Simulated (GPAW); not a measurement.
# Energy-loss spectra of Ba3SbP at finite momentum

What would EELS show for Ba3SbP at finite q?

Method: DFT, PBE, plane-wave PAW (GPAW data sets), scalar-relativistic, RPA, finite momentum transfer, in GPAW 26.7.0.

Most raw output is cut from this account.

## Step 1: Set-up

It takes space group Pm-3m (No. 221, cubic). Conventional cell: a = 6.113 Å, b = 6.113 Å, c = 6.113 Å, α = 90.00°, β = 90.00°, γ = 90.00°. Nearest to Ba lie 2 P at 3.06 Å and 8 Ba at 4.32 Å and 4 Sb at 4.32 Å. Nearest to Sb lie 12 Ba at 4.32 Å. Nearest to P lie 6 Ba at 3.06 Å. Farther neighbours are not listed.

## Step 2: Ground state

First the ground state: is it a metal or has it a gap?

This step: DFT, PBE, plane-wave PAW (GPAW data sets), scalar-relativistic, ground state (GPAW 26.7.0).

File gs.py:

```python
from ase import Atoms
from ase.dft.bandgap import bandgap
from gpaw import GPAW, PW, FermiDirac

atoms = Atoms(['Ba', 'Ba', 'Ba', 'Sb', 'P'],
              cell=[[6.113177000000, 0.000000000000, 0.000000000000],
                    [0.000000000000, 6.113177000000, 0.000000000000],
                    [0.000000000000, 0.000000000000, 6.113177000000]],
              scaled_positions=[[0.500000000000, 0.500000000000, 0.000000000000],
                                [0.500000000000, 0.000000000000, 0.500000000000],
                                [0.000000000000, 0.500000000000, 0.500000000000],
                                [0.000000000000, 0.000000000000, 0.000000000000],
                                [0.500000000000, 0.500000000000, 0.500000000000]],
              pbc=[True, True, True])
atoms.calc = GPAW(mode=PW(450), xc='PBE', kpts={'size': (4, 4, 4), 'gamma': True},
                  occupations=FermiDirac(0.05), maxiter=150, txt='gs.txt')
print('energy (eV)', atoms.get_potential_energy())
print('Fermi level (eV)', atoms.calc.get_fermi_level())
print('valence electrons', atoms.calc.get_number_of_electrons())
print('gap (eV)', bandgap(atoms.calc, output=None)[0])
print('direct gap (eV)', bandgap(atoms.calc, direct=True, output=None)[0])
atoms.calc.write('gs.gpw')
```

The run is started by

```sh
> OMP_NUM_THREADS=1 python gs.py
```

Elapsed: 15 s, on 1 thread of Intel Xeon 6975P-C (Granite Rapids), shared host; peak memory 0.21 GiB.

Read-outs, printed or worked out from the files:

* energy: -19.62 eV
* Fermi energy: 5.156 eV
* gap on the k-mesh: 0.3127 eV
* direct gap on the mesh: 0.3127 eV
* electrons: 50

There is a gap, 0.31 eV on this mesh (points off the mesh can give less).

## Step 3: Bands for the response

At the fixed density, many empty bands are solved on the mesh of the response, since the spectrum sums over them.

This step: DFT, PBE, plane-wave PAW (GPAW data sets), scalar-relativistic, bands at fixed density (GPAW 26.7.0).

File nscf.py:

```python
from ase.dft.bandgap import bandgap
from gpaw import GPAW, FermiDirac

calc = GPAW('gs.gpw').fixed_density(kpts={'size': (4, 4, 4), 'gamma': True}, nbands=103, convergence={'bands': 97},
                                    occupations=FermiDirac(0.001), txt='nscf.txt')
print('gap (eV)', bandgap(calc, output=None)[0])
print('direct gap (eV)', bandgap(calc, direct=True, output=None)[0])
print('top band over the Fermi level (eV)', min(calc.get_eigenvalues(kpt=k)[96] for k in range(len(calc.get_ibz_k_points()))) - calc.get_fermi_level())
calc.write('full.gpw', mode='all')
```

The run is started by

```sh
> OMP_NUM_THREADS=1 python nscf.py
```

It took 3.3 min on 1 thread; peak memory 0.31 GiB.

## Step 4: Loss at finite momentum

At finite momentum transfer the loss function −Im 1/ε shows plasmons and single-particle transitions.

This step: DFT, PBE, plane-wave PAW (GPAW data sets), scalar-relativistic, RPA, finite momentum transfer (GPAW 26.7.0).

File eels.py:

```python
import numpy as np
from gpaw.response.df import DielectricFunction

df = DielectricFunction('full.gpw', frequencies={'type': 'nonlinear', 'domega0': 0.03, 'omega2': 8},
                        ecut=50,
                        eta=0.1,
                        nbands=97,
                        txt='df.txt')
for i, q_c in enumerate([[0.0000000000, 0.2500000000, 0.0000000000], [0.0000000000, 0.5000000000, 0.0000000000], [0.0000000000, 0.7500000000, 0.0000000000], [0.0000000000, 1.0000000000, 0.0000000000]]):
    df.get_eels_spectrum(xc='RPA', q_c=np.array(q_c), filename=f'eels_{i}.csv')
```

The run is started by

```sh
> OMP_NUM_THREADS=1 python eels.py
```

The job ended after 62 s (1 thread; peak memory 1.1 GiB).

Numbers from this step:

```
centre of weight of the strongest loss peak in the window : 9.799 eV
```

The loss function −Im 1/ε(q,E) has structure finer than the step of the table below, so its rows give means over 0.5 eV, whole bins alone (the curve runs from 0 to 20.4 eV). Peaks (eV: height): q = 0.26 Å⁻¹ 5.92: 0.748, 10.31: 1.72, 15.93: 0.790, 18.85: 0.720; q = 0.51 Å⁻¹ 6.12: 0.737, 9.62: 0.989, 10.24: 0.847, 11.33: 1.05, 12.67: 0.768, 16.03: 0.774, 18.74: 0.723; q = 0.77 Å⁻¹ 5.92: 0.593, 9.48: 0.791, 11.25: 0.617, 12.18: 0.749, 13.00: 0.618, 15.93: 0.661, 18.74: 0.701.

The momentum lies along (0.00, 1.00, 0.00); shown as far as the bands summed reach, 20 eV; sum at mesh points, not converged in k. Table of loss function −Im 1/ε(q,E) by energy loss; means over each step:

```
energy loss (eV)  q = 0.26 Å⁻¹  q = 0.51 Å⁻¹  q = 0.77 Å⁻¹
             0.5       0.00273       0.00171       0.00162
             1.0        0.0138       0.00570       0.00606
             1.5        0.0426        0.0191        0.0196
             2.0        0.0608        0.0511        0.0463
             2.5        0.0817        0.0627        0.0714
             3.0         0.111         0.113         0.109
             3.5         0.197         0.191         0.156
             4.0         0.180         0.161         0.150
             4.5         0.215         0.184         0.194
             5.0         0.248         0.242         0.266
             5.5         0.363         0.449         0.423
             6.0         0.541         0.608         0.500
             6.5         0.473         0.512         0.393
             7.0         0.442         0.475         0.345
             7.5         0.337         0.434         0.323
             8.0         0.664         0.397         0.348
             8.5         0.756         0.470         0.347
             9.0          1.06         0.690         0.450
             9.5          1.19         0.934         0.668
            10.0          1.38         0.705         0.574
            10.5          1.15         0.746         0.494
            11.0         0.776         0.767         0.489
            11.5         0.792         0.853         0.556
            12.0         0.624         0.635         0.583
            12.5         0.658         0.694         0.624
            13.0         0.467         0.542         0.577
            13.5         0.432         0.515         0.485
            14.0         0.359         0.407         0.395
            14.5         0.389         0.403         0.362
            15.0         0.439         0.412         0.426
            15.5         0.537         0.575         0.544
            16.0         0.735         0.707         0.632
            16.5         0.557         0.538         0.506
            17.0         0.564         0.488         0.449
            17.5         0.487         0.479         0.464
            18.0         0.451         0.463         0.477
            18.5         0.573         0.583         0.586
            19.0         0.602         0.584         0.532
            19.5         0.480         0.497         0.484
            20.0         0.530         0.529         0.496
```

## Step 5: What came out

* centre of weight of the strongest loss peak in the window (loss at finite momentum, q = 0.26 per Å): 9.80 eV

At q = 0.26 Å⁻¹ the loss function has distinct maxima near 8.1 eV, 9.8 eV, 10.3 eV and 16.0 eV. Heights and fine structure depend on the k-mesh and the broadening typed. Spin-orbit coupling is left out although heavy atoms are present. The window ends at 20 eV, and stronger loss can lie above it. Excitons are missing, and the PBE gap shifts the onset of loss.

[Machine, clock and banner lines and Python warnings are left out of the logs.]

[Logs are printed without paths, hosts, clocks, repeated set-up lines and the standing remarks that a program may print on its own settings, such as how far it seeks lower states.]

[Hosts, paths, dates, database ids (printed as entryN), source tags and the programs' standing remarks are cut or masked in the printed files.]
